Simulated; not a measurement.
Entries from a set of simulations; values are calculated unless marked as measured.

### Mo (Im-3m): thermal expansion from first principles

The structure is cubic, space group Im-3m (No. 229). Conventional cell: a = 3.112 Å, b = 3.112 Å, c = 3.112 Å, α = 90.00°, β = 90.00°, γ = 90.00°. Nearest to Mo lie 8 Mo at 2.70 Å.

```xyz
1
Lattice="-1.5560 1.5560 1.5560 1.5560 -1.5560 1.5560 1.5560 1.5560 -1.5560" Properties=species:S:1:pos:R:3 pbc="T T T"
Mo    0.0000    0.0000    0.0000
```

```yaml
method: DFT LDA, scalar-relativistic, plane waves, PAW; PAW set soft_1
program: unnamed code
settings_of_one_run: cutoff 487.2 eV, 20×20×20 k-mesh, Methfessel-Paxton occupations, smearing width 0.2 eV, search for lower states off, highest temperature 1200 K, 4×4×4 q-mesh, PAW set soft 1
cost: 5 runs, 6.1 min in all on 8 threads of Arm Neoverse V2, shared host (the runs of this entry)
notes: The program’s warnings: thermal expansion settings. C_P at room temperature is 95 % of the classical 3R an atom. In this metal the study includes the electrons’ free energy, which adds a term that grows with temperature, so the heat capacities need not level off at 3R.
settings_of_these_figures: LDA, 487.2 eV, k 20×20×20, q 4×4×4
volume_expansion_coefficient_at_298_k: 14.65 1e-6/K
c_p_at_298_k: 23.72 J/mol-atom/K
entropy_at_298_k: 28.71 J/mol-atom/K
isothermal_bulk_modulus_at_298_k: 284.4 GPa
grueneisen_parameter_at_298_k: 1.613
volume_at_298_k: 15.14 Å³/atom
principal_linear_expansion_coefficients_at_298_k: 4.884, 4.884, 4.884 1e-6/K
```

Near room temperature Mo expands by 14.7 × 10⁻⁶/K in volume by LDA, with C_P = 23.7 J/(mol K) per mole of atoms and B_T = 284 GPa. The q-mesh is coarse, and the expansion can converge slowly with it.

[Logs are printed without paths, hosts, clocks, repeated set-up lines and the standing remarks that a program may print on its own settings, such as how far it seeks lower states.]

[Hosts, paths, dates, database ids (printed as entryN), source tags and the programs' standing remarks are cut or masked in the printed files.]

[A step with changed settings may run another functional than the one named; its input shows which.]
